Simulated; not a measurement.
# Li2O (Fm-3m): H_O, q = +1, part 2 of 2

How does the lattice of Li2O (Fm-3m) respond to H_O at charge +1, and which states lie at the filling edge? The model is a cell of 81 host atoms with 1 O taken out and 1 H put in.

Plane-wave PAW DFT, PBEsol and r2SCAN; relaxation and single points of a defect supercell at fixed charge in a uniform background.

So far: Starting point; Relaxation, PBEsol.

## 3. Single point on the relaxed structure

Level of this step: plane-wave PAW DFT, PBEsol; single point of a charged defect supercell on the structure relaxed with PBEsol; PAW set soft_1.

The relaxed structure is kept and the sampling changed to a 2×2×2 shifted mesh. This run also reports how far each state near the gap is spread.

The sampling is now a 2×2×2 shifted mesh.

Contents of qp1.point/input.yaml:

```yaml
crystal:
  checkpoint: "../qp1.relax.run"
  host: checkpoint
total_charge: 1
basis:
  ecutwfc: 420
  xc_grid: 2
hamiltonian:
  xc: pbesol
  pseudopotentials: { kind: paw, paw: { folder: soft_1 }, xc_functional: pbe }
kpoints:
  mp_grid: { grid: [2, 2, 2], shift: [0.5, 0.5, 0.5] }
scf:
  occupations: { method: fermi_dirac, width: 0.01 }
  max_iter: 80
output:
  forces: true
  eigenvalues: true
  charged_corrections:
    epsilon: 2.94
    static_epsilon: 7.44
    defect_position: [0.666667, 0.333333, 0.666667]
  eigenstates: { localisation: true }
  populations: true
  band_densities: [{ bands: [v1, v1] }, { bands: [c1, c1] }]
  write_density: true
  write_potential: true
  volumetric_format: npy
  elf: true
checkpoint:
  read: "../qp1.relax.run"
  write: "../qp1.point.run"
  compress: false
  write_wavefunctions: false
  write_every: 100000
```

Launch:

```sh
> dft run input.yaml --threads 4 --pin off --max-ram 7536MiB --backend cpu --events-out ev --progress --plain --runs-dir out
```

Numbers of over 12 decimals in the logs are rounded to 6 here.

Log:

```text
[...]
crystal.checkpoint: the structure is that of <dir>, a `relax` run, at its step 5: its result, under pbesol at a charge of 1 e; 81 atoms read, 0 with a starting moment; crystal.structure_sha256 for this input is
[...]
Crystal: 81 atoms, lattice volume = 647.690 Å³
Basis set: ecut = 420 eV, 12627 PW (Γ), exchange–correlation on 144×144×144 points (8 copies of the dense FFT grid, shifted against one another)
Bands: 240, of which v1, the nominal top of the filled ones, is band 159 counted from 1 (158 counted from 0)
Symmetry: 1 space group operations
[...]
k-points: 4 of 8 (time reversal used)
[...]
SCF iter   6: F=-25644.858770 eV  HF=-25644.858770 eV  |F-HF|=9.75e-9  |Δ(HF+E_count)|=   3.59e-8  Δρ=1.43e-6  dr2=1.57e-8  ethr=3.14e-11  ⟨swp⟩=23.8  Hψ=7918  notcnv=0
SCF 1 converged in 6 iterations: F = -25644.858770 eV  dr2 = 1.57e-8
[...]
SCF converged after 6 iterations
Free energy (F): -25644.858770 eV
[...]
Internal energy: -25644.858770 eV  (E = F + TS)
E sigma→0 (E₀):  -25644.858770 eV
Fermi energy:    5.400268 eV
[...]
--- Forces (eV/Å), atoms counted from 1 ---
  atom   1  Li     0.00946644    -0.00658203     0.00988782
  atom   2  Li    -0.00818715    -0.01380387    -0.00925061
  [... 28 atoms left out ...]
  atom  31  Li     0.01913887     0.01740626     0.02064419
  [... 2 atoms left out ...]
  atom  34  Li    -0.01009339    -0.00884300     0.01650651
  [... 5 atoms left out ...]
  atom  40  Li    -0.00735997     0.01375134    -0.00594363
  [... 3 atoms left out ...]
  atom  44  Li    -0.01664823     0.00942818     0.00571925
  [... 13 atoms left out ...]
  atom  58  Li     0.01892155    -0.01181140    -0.00849646
  [... 3 atoms left out ...]
  atom  62  Li     0.00762899    -0.01631191     0.00651278
  [... 5 atoms left out ...]
  atom  68  Li     0.00775275     0.00941683    -0.01689040
  [... 2 atoms left out ...]
  atom  71  Li    -0.01717191    -0.01608838    -0.01729500
  atom  72  H      0.00073985     0.00024002    -0.00023397
  [... 8 atoms left out ...]
  atom  81  O     -0.01244001    -0.00255303    -0.01330173
  max |Σ_I F_I| component: 6.69e-7 eV/Å
--- Charged-cell corrections in eV (Makov–Payne, q = +1.000 e, ε = 2.940 of the electrons, 7.440 with the ions) ---
[...]
E_corr1          = +0.817507  (monopole, q²α_M/2εL)
  F Makov-Payne    = n/a  (the rows are of the electrons' constant alone; dft place-levels tells what screens the charge)
[...]
--- Band table (eV) ---
[...]
[... further k-points left out ...]
--- Löwdin populations: 81 sites ---
  site symbol       q [e]
     0     Li      2.2811
     1     Li      2.2807
  [... 28 atoms left out ...]
    30     Li      2.2906
  [... 2 atoms left out ...]
    33     Li      2.2909
  [... 5 atoms left out ...]
    39     Li      2.2910
  [... 3 atoms left out ...]
    43     Li      2.2909
  [... 13 atoms left out ...]
    57     Li      2.2908
  [... 3 atoms left out ...]
    61     Li      2.2910
  [... 5 atoms left out ...]
    67     Li      2.2909
  [... 2 atoms left out ...]
    70     Li      2.2907
    71      H      1.4946
  [... 8 atoms left out ...]
    80      O      7.2703
  spilling = 0.013220 (of n_electrons = 318.000000)
--- Band densities, each state counted as filled ---
  window                                       electrons  max residual (eV)  cut levels
  bands: [v1, v1]                               2.000000             3.1e-9           1
  bands: [c1, c1]                               2.000000             7.6e-5           0
```

Wall time 67 s (4 threads of Arm Neoverse V1, shared host); peak memory 3 GiB.

The column dr2 measures how far the density is from self-consistency, as an energy; F and HF (Harris–Foulkes) agree once it is small.

Under PBEsol at a 2×2×2 shifted mesh the largest force component on this structure is 0.02 eV/Å.

From eigenstates.tsv, first k-point; energies on the run's zero. The participation number counts the atoms that a state is spread over, of 81; bands count from 0.

| spin | band | energy (eV) | occupation | participation | largest share on | share |
| --- | --- | --- | --- | --- | --- | --- |
| both | 153 | 2.533 | 2.00 | 27.2 | O24 | 0.06 |
| both | 154 | 2.604 | 2.00 | 33.1 | O21 | 0.05 |
| both | 155 | 2.605 | 2.00 | 33.1 | O33 | 0.05 |
| both | 156 | 2.645 | 2.00 | 29.6 | O21 | 0.06 |
| both | 157 | 2.811 | 2.00 | 28.8 | O12 | 0.05 |
| both | 158 | 2.812 | 2.00 | 28.8 | O27 | 0.05 |
| both | 159 | 8.111 | 0.00 | 32.0 | H72 | 0.10 |
| both | 160 | 8.384 | 0.00 | 30.3 | H72 | 0.10 |
| both | 161 | 8.385 | 0.00 | 30.5 | H72 | 0.10 |
| both | 162 | 8.481 | 0.00 | 72.2 | Li32 | 0.02 |
| both | 163 | 8.535 | 0.00 | 69.9 | Li58 | 0.03 |

Under PBEsol at the first k-point of a 2×2×2 shifted mesh, the highest filled state is spread over 29 of 81 atoms, and the lowest empty one, 5.30 eV above it, is spread over 32 of 81 atoms.

Valence electrons by atom (Löwdin), nearest atoms first, with the excess over far atoms of the same element, which can also hold differences between inequivalent host sites (the log counts sites from 0):

| atom | distance from the centre (Å) | electrons | excess |
| --- | --- | --- | --- |
| H72 | 0.00 | 1.495 | - |
| Li40 | 2.13 | 2.291 | 0.010 |
| Li44 | 2.13 | 2.291 | 0.010 |
| Li71 | 2.13 | 2.291 | 0.010 |
| Li34 | 2.13 | 2.291 | 0.010 |
| Li68 | 2.13 | 2.291 | 0.010 |
| Li62 | 2.13 | 2.291 | 0.010 |
| Li58 | 2.14 | 2.291 | 0.010 |

Smooth density of the highest filled band in the ac plane at fractional y = 0.333, through the centre, with atoms of O and H within 0.45 Å of it.

Ten steps, logarithmic in the rise over the least value, from '0' (0.000 Å⁻³) to '9' (0.065 Å⁻³), each cell a mean:
```
996310025874200135886310136
676420002464310001465310013
244310000133210000133210000
011100000001110000011100000
000001222100000000000001222
310001355310000000000002355
620001368620000000000001468
952000258952000000000000258
984200026884200000000000025
665210003675310000000000013
243200001243210000000000001
011100100011100000000001100
000001232000001221000011221
200012455310002444100002344
520002578631002477521001367
852001379973101369974100258
874200136996310135886310025
454200013676410001465310002
122100001244310000123210000
001000000012100000001000110
000000111000001111000001232
310001343200002343100012455
631001367520002477421002578
963100258952001369963101369
```
Columns run along a (9.7 Å), rows up along c (9.7 Å). Atoms in or near the plane, at fractional coordinates: O at (0.00, 0.00), O at (0.00, 0.33), O at (0.00, 0.67), O at (0.33, 0.00), O at (0.33, 0.33), O at (0.33, 0.67), O at (0.67, 0.00), O at (0.67, 0.33), H at (0.67, 0.67).

Smooth density of the lowest empty band in the ac plane at fractional y = 0.333, through the centre, with atoms of O and H within 0.45 Å of it.

Ten steps, logarithmic in the rise over the least value, from '_' (0.03 × 1e-2 Å⁻³) to '@' (3.24 × 1e-2 Å⁻³), each cell a mean:
```
++==....::::..::**@@%%==..--==--==%%@@##--..::::..__==
..::__..::--::..::++**::::==++++==--****--__::::::..__
..____..::----::......::==****####**==--::..::::--::::
::::--------::::::--==++**####%%%%%%##**++==--::::::::
----====----::....--==**######%%%%%%%%%%##**++--....::
::--======--::::--::--**##%%%%####%%%%@@%%##**==..::::
++====++++==----**##====##%%%%%%####%%%%@@%%##++::**##
%%++==++++++====##@@%%--**%%%%%%##**####%%%%%%**--##@@
%%++====++++++==++%%%%++==##%%%%%%########%%%%##++==%%
++==::--==++++==----++--::**##%%@@%%%%####%%%%%%**==--
......::========--::..__::==**##%%%%%%%%%%%%%%####++--
::..::::----------::::::::--==**##%%%%%%%%######**++==
::::::----::::::::::::::::::----==**##########**==--::
....::--::::________..::--::....--====++******==::::--
**::..::::..__::==--....::::....++%%%%++--++++--::**%%
%%++::::::::__--++**==__..::::::==%%@@%%--::--::..**@@
##++--------..__==++==__..::------++##**==__::::..--**
--====--------..__::::__..--==========--::..::::::..::
::--==========--::..____..--====++++====--::::----::::
::--==========----::::::::----==++++++++==------::::::
::--==========----::::----------==++++++++==--::::....
__..--========----::..::::::::::--==========--::______
--__..--------==++==::..::::....==++++======--::__::==
**==__..::::::==##%%##::..::::..**%%%%++------::__::++
```
Columns run along a (9.7 Å), rows up along c (9.7 Å). Atoms in or near the plane, at fractional coordinates: O at (0.00, 0.00), O at (0.00, 0.33), O at (0.00, 0.67), O at (0.33, 0.00), O at (0.33, 0.33), O at (0.33, 0.67), O at (0.67, 0.00), O at (0.67, 0.33), H at (0.67, 0.67).

Valence density in the ac plane at fractional y = 0.333, through the centre, with atoms of O and H within 0.45 Å of it. It is the smooth field of the valence electrons, not physical close to the nuclei.

Ten even steps from '0' (0.1 e/Å³) to '9' (6.9 e/Å³), each cell a mean:
```
851000014861000014861000014
221000000221000000221000000
000000000000000000000000000
000000000000000000000000000
000000000000000000000000000
000000011000000000000000011
310000024310000000000000025
940000028940000001100000028
851000014861000000100000014
221000000221000000000000000
000000000000000000000000000
000000000000000000000000000
000000000000000000000000000
000000011000000011000000011
310000024310000025310000025
940000028940000028941000028
851000014851000014751000014
221000000221000000221000000
000000000000000000000000000
000000000000000000000000000
000000000000000000000000000
000000001000000001000000011
310000024310000024310000025
941000028940000028940000028
```
Columns run along a (9.7 Å), rows up along c (9.7 Å). Atoms in or near the plane, at fractional coordinates: O at (0.00, 0.00), O at (0.00, 0.33), O at (0.00, 0.67), O at (0.33, 0.00), O at (0.33, 0.33), O at (0.33, 0.67), O at (0.67, 0.00), O at (0.67, 0.33), H at (0.67, 0.67).

## 4. Levels and charges at this geometry, r2SCAN

r2SCAN on the same structure is run to see how far the result rests on the functional, though not on the errors that semilocal functionals share; the sampling changes too, to one point at (¼, ¼, ¼), so differences hold both changes. This run also reports how far each state near the gap is spread.

The sampling is now one point at (¼, ¼, ¼).

Contents of qp1.r2scan/input.yaml:

```yaml
crystal:
  checkpoint: "../qp1.relax.run"
  host: checkpoint
total_charge: 1
basis:
  ecutwfc: 500
  xc_grid: 2
hamiltonian:
  xc: r2scan
  pseudopotentials: { kind: paw, paw: { folder: soft_1 } }
kpoints:
  mp_grid: { grid: [1, 1, 1], shift: [0.25, 0.25, 0.25] }
scf:
  occupations: { method: fermi_dirac, width: 0.01 }
  max_iter: 80
output:
  forces: true
  eigenvalues: true
  charged_corrections:
    epsilon: 2.94
    static_epsilon: 7.44
    defect_position: [0.666667, 0.333333, 0.666667]
  eigenstates: { localisation: true }
  populations: true
  band_densities: [{ bands: [v1, v1] }, { bands: [c1, c1] }]
  write_density: true
  write_potential: true
  volumetric_format: npy
  elf: true
checkpoint:
  write: "../qp1.r2scan.run"
  compress: false
  write_wavefunctions: false
  write_every: 100000
```

Log:

```text
[...]
Crystal: 81 atoms, lattice volume = 647.690 Å³
Basis set: ecut = 500 eV, 16457 PW (Γ), exchange–correlation on 144×144×144 points (8 copies of the dense FFT grid, shifted against one another)
Bands: 240, of which v1, the nominal top of the filled ones, is band 159 counted from 1 (158 counted from 0)
Symmetry: 1 space group operations
[...]
k-points: 1
[...]
SCF iter   1: F=—  HF=-25955.574784 eV  |F-HF|=—  |Δ(HF+E_count)|=         —  Δρ=5.65e-2  dr2=1.64e1  dr2_τ=2.08e0  ethr=3.10e-3  ⟨swp⟩=5.0  Hψ=935  notcnv=0  defer=46
[...]
SCF iter  10: F=-25969.496902 eV  HF=-25969.496902 eV  |F-HF|=6.69e-10  |Δ(HF+E_count)|=   3.27e-8  Δρ=1.04e-6  dr2=5.70e-9  dr2_τ=3.35e-10  ethr=3.14e-11  ⟨swp⟩=6.0  Hψ=909  notcnv=0
SCF 1 converged in 10 iterations: F = -25969.496902 eV  dr2 = 5.70e-9
[...]
SCF converged after 10 iterations
Free energy (F): -25969.496902 eV
[...]
max |Σ_I F_I| component: 1.32e-3 eV/Å
[...]
E_corr1          = +0.817507  (monopole, q²α_M/2εL)
[...]
--- Band table (eV) ---
[...]
--- Löwdin populations: 81 sites ---
  site symbol       q [e]
     0     Li      2.2642
     1     Li      2.2633
[...]
30     Li      2.2708
[...]
33     Li      2.2756
[...]
39     Li      2.2757
[...]
43     Li      2.2756
[...]
57     Li      2.2755
  [... 3 atoms left out ...]
    61     Li      2.2756
  [... 5 atoms left out ...]
    67     Li      2.2756
  [... 2 atoms left out ...]
    70     Li      2.2709
    71      H      1.5250
  [... 8 atoms left out ...]
    80      O      7.3176
  spilling = 0.012222 (of n_electrons = 318.000000)
--- Band densities, each state counted as filled ---
  window                                       electrons  max residual (eV)  cut levels
  bands: [v1, v1]                               2.000000            4.2e-10           1
  bands: [c1, c1]                               2.000000             4.8e-4           0
[key lines of the parts left out:]
Fermi energy:    5.584416 eV
```

Run time: 29 s. Hardware: 4 threads; peak memory 1.5 GiB; 1.9 min of CPU time.

Under r2SCAN at one point at (¼, ¼, ¼) the largest force component on this structure is 0.02 eV/Å.

Under r2SCAN at one point at (¼, ¼, ¼), the highest filled state is spread over 29 of 81 atoms, and the lowest empty one, 6.08 eV above it, is spread over 27 of 81 atoms.

Smooth density of the highest filled band in the ac plane at fractional y = 0.333, through the centre, with atoms of O and H within 0.45 Å of it.

Ten steps, logarithmic in the rise over the least value, from '_' (0.00 × 1e-2 Å⁻³) to '@' (7.53 × 1e-2 Å⁻³), each cell a mean:
```
@@@@**--..____..==****--..____..--++%%%%**--..__..--**
**##**==::______..--==--::________..==****--..____..::
::====--..__________..::....________..----::..________
__..::..______..________..____________......__________
__________..::--::..__________________________..::::::
--..______..==++++--..________________________::==++++
**::______..==##%%**::________________________::==##%%
@@++::______::++%%@@++::..____________________..::++%%
@@%%++::______::++@@%%++::..______________________::++
**##++--..______--**##++--..______________________..--
--====::________..::====::..________________________..
__......____..______......____________________________
__________..----::__________..::::..__________......__
..______..::==**++--..______::==++==::________..::--::
--..______::++%%@@**::..____::==##%%++::..____..::==**
##==..____..--##@@@@##--..__..--**@@@@##==..____..==##
##**--..____..--**@@@@**--..__..--++%%%%**--..____..==
--==--..______..--**##**==::______..==**++--..______..
__......________..--====--..________..----::..________
____________________..::..______________..______....__
..____________..____________..::::..__________..----::
--..________::::::..________::====--..______..::==++++
**::..______::==++--..______::==####==::..____::++%%@@
@@**--..____..==####==..____..--##@@@@**--..__..--##@@
```
Columns run along a (9.7 Å), rows up along c (9.7 Å). Atoms in or near the plane, at fractional coordinates: O at (0.00, 0.00), O at (0.00, 0.33), O at (0.00, 0.67), O at (0.33, 0.00), O at (0.33, 0.33), O at (0.33, 0.67), O at (0.67, 0.00), O at (0.67, 0.33), H at (0.67, 0.67).

From the caveats of place-levels on the PBEsol run of this state at a 2×2×2 shifted mesh, each cut to its opening words:

- charge +1: it parts from the run at its places by a charge that spreads by about 2.3 Å along one vector (1.4 Å or more is wide), by its potential at epsilon 2.94, taken [...]
- charge +1: its displacements don't fall off away from the defect: farther atoms stand 0.014 Å off the host's places

## 5. Results

```yaml
charge: +1
total_moment: none, the run has no spin polarisation
energy_gained_in_the_first_finished_relaxation_of_this_state_as_set_up: 1.65 eV, from the randomly displaced start
largest_displacement_from_the_ideal_sites_pbesol: 0.15 Å
neighbours_of_h72_pbesol: Li 2.13, Li 2.13, Li 2.13, Li 2.13, Li 2.13, Li 2.13, Li 2.13, Li 2.13 Å
move_of_h72_off_its_site: 0.00 Å
highest_filled_state_at_the_first_k_point_pbesol_2x2x2_shifted_mesh: spread over 29 of 81 atoms
lowest_empty_state_at_the_first_k_point_pbesol_2x2x2_shifted_mesh: 5.30 eV above it, spread over 32 of 81 atoms
highest_filled_state_at_the_first_k_point_r2scan_one_point_at: spread over 29 of 81 atoms
lowest_empty_state_at_the_first_k_point_r2scan_one_point_at: 6.08 eV above it, spread over 27 of 81 atoms
```

What this shows: At charge +1 the cell relaxes by 1.65 eV from its start (a figure that depends in part on that start) in its first finished relaxation; after the last one (PBEsol) atoms stand up to 0.15 Å from the ideal sites; at the first k-point (PBEsol, 2×2×2 shifted mesh) the highest filled state is spread over 29 of 81 atoms and the lowest empty one lies 5.30 eV above it. place-levels (PBEsol) holds charge +1 at 0 μB, and puts (+2/+1) at 0.00 eV (with band filling) and (+1/0) at 4.68 eV (no change of the lowest state) above the valence top, with a gap of 4.88 eV. The energy fell by 1.652 eV from the randomly displaced start; against the sites as typed, Li31 ends farthest off, by 0.15 Å, once the mean shift is taken out. Against a neutral run at the same places, place-levels reads the difference in charge as wide (2.28 Å where it is widest against the cell, wide from 1.37 Å); the carrier so read can be that of either run. What this leaves open (PBEsol results): PBEsol makes the gap too small and tends to spread out bound carriers.

[Logs are printed without paths, hosts, clocks, repeated set-up lines and the standing remarks that a program may print on its own settings, such as how far it seeks lower states.]

[Hosts, paths, dates, database ids (printed as entryN), source tags and the programs' standing remarks are cut or masked in the printed files.]

[A defect's name tells the site on which it was built; relaxed atoms can leave that site.]

[For some hosts the program warned that the k-mesh of the response run may be too coarse for force constants and the static dielectric constant; such warnings are not shown here.]
